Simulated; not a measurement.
# V_O (0) in a 72-atom cell of SiO2 (P3_221), part 2 of 2

One charge state (0) of a vacancy in SiO2 (P3_221), run in a cell of 72 host atoms with 1 O taken out.

Plane-wave PAW DFT, PBEsol; relaxation and single points of a defect supercell.

So far. Step 2 (Relaxation, PBEsol): Among the atoms that came to bonding distance: Si10–Si20 2.44 Å (from 3.08).

### 3. Single point

Level of this step: plane-wave PAW DFT, PBEsol; single point of a neutral defect supercell on the structure relaxed with PBEsol.

Defect states can disperse in a cell of this size, so the energy is taken again at a 2×2×2 shifted mesh, on the relaxed structure. This run also reports how far each state near the gap is spread.

The sampling is now a 2×2×2 shifted mesh.

The input, q0.point/input.yaml:

```yaml
crystal:
  checkpoint: "../q0.relax.run"
  host: checkpoint
basis:
  ecutwfc: 420
  xc_grid: 2
hamiltonian:
  xc: pbesol
kpoints:
  mp_grid: { grid: [2, 2, 2], shift: [0.5, 0.5, 0.5] }
scf:
  occupations: { method: fermi_dirac, width: 0.01 }
  max_iter: 80
output:
  forces: true
  eigenvalues: true
  charged_corrections:
    epsilon: [2.49, 2.49, 2.52]
    static_epsilon: [4.62, 4.62, 4.85]
    defect_position: [0.293451, 0.427731, 0.440576]
  eigenstates: { localisation: true }
  populations: true
  band_densities: [{ bands: [v1, v1] }, { bands: [c1, c1] }]
  write_density: true
  write_potential: true
  volumetric_format: npy
checkpoint:
  read: "../q0.relax.run"
  write: "../q0.point.run"
  compress: false
  write_wavefunctions: false
  write_every: 100000
```

Started as:

```bash
dft run input.yaml --threads 8 --pin off --max-ram 22609MiB --backend cpu --events-out ev --progress --plain --runs-dir out
```

Numbers of over 12 decimals in the logs are rounded to 6 here.

The log of the run:

```text
[...]
crystal.checkpoint: the structure is that of <dir>, a `relax` run, at its step 8: its result, under pbesol at a charge of 0 e; 71 atoms read, 0 with a starting moment; crystal.structure_sha256 for this input is
[...]
Crystal: 71 atoms, lattice volume = 922.944 Å³
Basis set: ecut = 420 eV, 18049 PW (Γ), exchange–correlation on 144×144×150 points (8 copies of the dense FFT grid, shifted against one another)
Bands: 260, of which v1, the nominal top of the filled ones, is band 189 counted from 1 (188 counted from 0)
Symmetry: 1 space group operations
[...]
k-points: 4 of 8 (time reversal used)
[...]
Stability of the state it starts from, as read at its close in the unpolarized treatment: not read negative (Ritz values of 1 − χ₀K, real part plus size of imaginary part, from 1.0 to 1.3, by its mixing steps under no symmetry)
[...]
iter 1 solved again at ethr=4.03e-7 eV; its pass at ethr=3.10e-3 eV (dr2=1.52e-3 eV) is discarded
[...]
SCF iter   4: F=-41355.121170 eV  HF=-41355.121170 eV  |F-HF|=2.81e-8  |Δ(HF+E_count)|=   1.08e-7  Δρ=2.52e-6  dr2=5.36e-8  ethr=2.65e-11  ⟨swp⟩=9.0  Hψ=7124  notcnv=0
SCF 1 converged in 4 iterations: F = -41355.121170 eV  dr2 = 5.36e-8
[...]
SCF converged after 4 iterations
Free energy (F): -41355.121170 eV
[...]
Internal energy: -41355.121170 eV  (E = F + TS)
E sigma→0 (E₀):  -41355.121170 eV
Fermi energy:    5.501504 eV
[...]
--- Forces (eV/Å), atoms counted from 1 ---
  atom   1  Si    -0.00182287    -0.00303667     0.00319514
  atom   2  Si    -0.00161741    -0.00080455    -0.00131636
  [... 1 atom left out ...]
  atom   4  O     -0.00582446     0.00365545    -0.00047178
  [... 1 atom left out ...]
  atom   6  O     -0.00492716     0.00066280     0.00617695
  [... 3 atoms left out ...]
  atom  10  Si    -0.00036355    -0.00138394    -0.00087203
  [... 3 atoms left out ...]
  atom  14  O      0.00211315    -0.00156496    -0.00358820
  [... 1 atom left out ...]
  atom  16  O     -0.00128881     0.00261584    -0.00152014
  [... 3 atoms left out ...]
  atom  20  Si    -0.00089900     0.00011934    -0.00087130
  [... 3 atoms left out ...]
  atom  24  O      0.00044253    -0.00110770     0.00300964
  [... 1 atom left out ...]
  atom  26  O      0.00867318     0.00337921    -0.00018292
  [... 1 atom left out ...]
  atom  28  Si    -0.00066748     0.00067341     0.00285302
  [... 6 atoms left out ...]
  atom  35  O      0.00789162     0.00096466     0.00132173
  [... 36 atoms left out ...]
  max |Σ_I F_I| component: 1.11e-4 eV/Å
--- Band table (eV) ---
[...]
[... further k-points left out ...]
--- Löwdin populations: 71 sites ---
  site symbol       q [e]
     0     Si      2.2401
     1     Si      2.2351
  [... 1 atom left out ...]
     3      O      6.7677
  [... 1 atom left out ...]
     5      O      6.7698
  [... 3 atoms left out ...]
     9     Si      2.6497
  [... 3 atoms left out ...]
    13      O      6.7668
  [... 1 atom left out ...]
    15      O      6.7645
  [... 3 atoms left out ...]
    19     Si      2.6324
  [... 3 atoms left out ...]
    23      O      6.7687
  [... 1 atom left out ...]
    25      O      6.7628
  [... 1 atom left out ...]
    27     Si      2.2373
  [... 6 atoms left out ...]
    34      O      6.7745
  [... 36 atoms left out ...]
  spilling = 0.013747 (of n_electrons = 378.000000)
--- Band densities, each state counted as filled ---
  window                                       electrons  max residual (eV)  cut levels
  bands: [v1, v1]                               2.000000             2.9e-9           0
  bands: [c1, c1]                               2.000000             8.5e-5           0
```

The job ended after 69 s (8 threads of Arm Neoverse V2, shared host; peak memory 4.2 GiB).

Under PBEsol at a 2×2×2 shifted mesh the largest force component on this structure is 0.01 eV/Å.

From eigenstates.tsv, first k-point; energies on the run's zero. The participation number counts the atoms that a state is spread over, of 71; bands count from 0.

| spin | band | energy (eV) | occupation | participation | largest share on | share |
| --- | --- | --- | --- | --- | --- | --- |
| both | 183 | 2.072 | 2.00 | 37.3 | O59 | 0.05 |
| both | 184 | 2.112 | 2.00 | 28.5 | O52 | 0.08 |
| both | 185 | 2.139 | 2.00 | 30.8 | O34 | 0.06 |
| both | 186 | 2.161 | 2.00 | 36.6 | O44 | 0.05 |
| both | 187 | 2.180 | 2.00 | 25.7 | O16 | 0.10 |
| both | 188 | 2.661 | 2.00 | 8.7 | Si10 | 0.20 |
| both | 189 | 8.599 | 0.00 | 37.6 | Si20 | 0.09 |
| both | 190 | 8.857 | 0.00 | 10.6 | Si20 | 0.20 |
| both | 191 | 9.140 | 0.00 | 30.8 | Si20 | 0.10 |
| both | 192 | 9.213 | 0.00 | 17.3 | Si10 | 0.16 |
| both | 193 | 9.598 | 0.00 | 47.3 | Si10 | 0.05 |

Under PBEsol at the first k-point of a 2×2×2 shifted mesh, the highest filled state is spread over 9 of 71 atoms, and the lowest empty one, 5.94 eV above it, is spread over 38 of 71 atoms.

Löwdin populations of the atoms near the centre, and their excess over far atoms of the same element, which can also hold differences between inequivalent host sites (the log counts sites from 0):

| atom | distance from the centre (Å) | electrons | excess |
| --- | --- | --- | --- |
| Si20 | 1.25 | 2.632 | 0.399 |
| Si10 | 1.42 | 2.650 | 0.416 |
| O24 | 2.14 | 6.769 | -0.005 |
| O16 | 2.41 | 6.764 | -0.009 |
| O26 | 2.45 | 6.763 | -0.011 |
| O14 | 2.46 | 6.767 | -0.007 |
| O4 | 2.56 | 6.768 | -0.006 |
| O6 | 2.71 | 6.770 | -0.004 |

Smooth density of the highest filled band in the bc plane at fractional x = 0.294, through the centre, with atoms of Si and O within 0.45 Å of it.

Ten steps, logarithmic in the rise over the least value, from '0' (0.00 Å⁻³) to '9' (0.28 Å⁻³), each cell a mean:
```
0000000000000000000000000100
0000000000000000000000000010
0000000000000000000000000000
0000000000000000000000000000
0000000000000000000000000000
0000000000000000000000000000
0121000000000000000000000000
0121000000000000000000000000
0000000000000000000000000000
0000000000000000000000000000
0000000001333200000000000000
0000000224666420121000000121
1011000247998641453010011453
1111132269999852452221135664
1111464258999841221221135511
0001453136787521001110012200
0000121013454110000000000000
0000000001110010000000000000
0000000000000012210000000000
0000000000000012210000000000
0000000000000011100000000000
0000000000000000000000000000
0000000000000000000000000000
0000000000000000000000000000
```
Columns run along b (9.9 Å), rows up along c (10.9 Å). Atoms in or near the plane, at fractional coordinates: Si at (0.26, 0.00), Si at (0.28, 0.48), O at (0.42, 0.94), Si at (0.76, 0.00), Si at (0.47, 0.35), O at (0.90, 0.42), Si at (0.75, 0.50), O at (0.92, 0.93).

Smooth density of the lowest empty band in the bc plane at fractional x = 0.294, through the centre, with atoms of Si and O within 0.45 Å of it.

Ten steps, logarithmic in the rise over the least value, from '_' (0.03 × 1e-2 Å⁻³) to '@' (2.56 × 1e-2 Å⁻³), each cell a mean:
```
__------::----====::==####==__------::--==++++--==####==
..====..____::====..**@@@@**..==--......::====..##@@@@**
==**++::..____--==::--****--==++++::::::__----..==##**--
++**++--..__..------::::--==++++++==..____::----::::==++
++------::::----========++++==--====------========++****
::----__::--==============--..::..::--==========++++++==
--**++....--============--....--::__--================::
__::::__::----------------::______::--==============--..
......::------::::--========------========--========----
------------::..::==++++++++++++++++==========++++====--
------------::::==**######****++++==========++++++==----
--------------==++##%%%%####****==--::--::::====--....::
--==--::__..--==++########%%##**--==++==--====::++**==__
==++==----..::++**##****##@@@@##==##%%++======--##%%##..
++****++++--..==**######%%@@@@%%++==++--::==--..**##++::
++**++==--....==**####%%@@%%##**==......------::__..::==
----==--::::--==++**##%%%%**----::::----========--======
::..__::----======++****++::....__::--================--
----....--==============::__::::..--================--..
______::--============--::::::----==================--..
::::::------------======------========--::----========--
--======--------====================--::..--==++++++====
==========------==++++==----========--::::--++****++==--
::--========------==--..____::--====--==----++**==::____
```
Columns run along b (9.9 Å), rows up along c (10.9 Å). Atoms in or near the plane, at fractional coordinates: Si at (0.26, 0.00), Si at (0.28, 0.48), O at (0.42, 0.94), Si at (0.76, 0.00), Si at (0.47, 0.35), O at (0.90, 0.42), Si at (0.75, 0.50), O at (0.92, 0.93).

Electrostatic potential energy in the bc plane at fractional x = 0.294, through the centre, with atoms of Si and O within 0.45 Å of it. With pseudopotentials it is smooth inside the atoms' cores, unlike the true potential.

Values in eV, 13 rows by 16 columns, each cell a mean:
```
  5   6   4 -11 -30 -18 -35 -27   4   6   4 -11 -30 -19 -34 -25
-23  -9   3   5   5   5  -9 -17 -25 -10   1   4   5   5 -11 -18
-29 -12   5   9   9   9   6  -9 -30 -13   5   9   9   9   6  -8
-13 -11   7   9   9   9   9   6  -5   1   8   9   9   9   9   6
  7   7   8   8   9   9   9   9   9   9   8   7   7   8   9  10
 10   9   8   3  -6  -4   5   8   9   9   5 -10 -21  -6   7   9
  9   9   6 -10 -42 -36  -2   6   7   7   1 -27 -44 -22 -10   3
 -3   2  -3  -3 -16 -11   1 -11 -12  -3  -8  -1  -5 -12 -39 -18
-38 -13   3   7   7   6  -2 -34 -36  -3   7   9   9   8   1 -16
-16  -2   7   9   9   8   6  -2  -7   5   8   9   9   9   7  -2
  2   6   8   9   9   9   9   9   7   8   9   9   9   9   9   8
 10   9   8   5   2   4   8  10  10   9   8   5   1   4   8  10
 10   9   5 -16 -38 -21   2   8  10   9   5 -17 -39 -23   2   8
```
Columns run along b (9.9 Å; values clipped at the 3rd and 97th percentile), rows up along c (10.9 Å). Atoms in or near the plane, at fractional coordinates: Si at (0.26, 0.00), Si at (0.28, 0.48), O at (0.42, 0.94), Si at (0.76, 0.00), Si at (0.47, 0.35), O at (0.90, 0.42), Si at (0.75, 0.50), O at (0.92, 0.93).

From the caveats of place-levels on the PBEsol run of this state at a 2×2×2 shifted mesh, each cut to its opening words:

- charge 0: its displacements don't fall off away from the defect: farther atoms stand 0.055 Å off the host's places

### 4. What came out

```yaml
charge: 0
total_moment: none, the run has no spin polarisation
energy_gained_in_the_first_finished_relaxation_of_this_state_as_set_up: 3.49 eV, from the randomly displaced start
largest_displacement_from_the_ideal_sites: 0.56 Å
atoms_nearest_to_the_centre: Si 1.25, Si 1.42, O 2.14, O 2.41, O 2.45, O 2.46 Å
highest_filled_state_at_the_first_k_point: spread over 9 of 71 atoms
lowest_empty_state_at_the_first_k_point: 5.94 eV above it, spread over 38 of 71 atoms
```

In words: At charge 0 the cell relaxes by 3.49 eV from its start (a figure that depends in part on that start) in its first finished relaxation; after the last one (PBEsol) atoms stand up to 0.56 Å from the ideal sites; at the first k-point the highest filled state is spread over 9 of 71 atoms and the lowest empty one lies 5.94 eV above it. place-levels (PBEsol) holds charge 0 at 0 μB, and puts (+1/0) at 0.42 eV (no change of the lowest state) and (0/−1) at 6.23 eV above the valence top, with a gap of 5.72 eV. The energy fell by 3.487 eV from the randomly displaced start; against the sites as typed, O24 ends farthest off, by 0.56 Å, once the mean shift is taken out. Keep in mind: PBEsol makes the gap too small and tends to spread out bound carriers.

[Logs are printed without paths, hosts, clocks, repeated set-up lines and the standing remarks that a program may print on its own settings, such as how far it seeks lower states.]

[Hosts, paths, dates, database ids (printed as entryN), source tags and the programs' standing remarks are cut or masked in the printed files.]

[A defect's name tells the site on which it was built; relaxed atoms can leave that site.]

[For some hosts the program warned that the k-mesh of the response run may be too coarse for force constants and the static dielectric constant; such warnings are not shown here.]
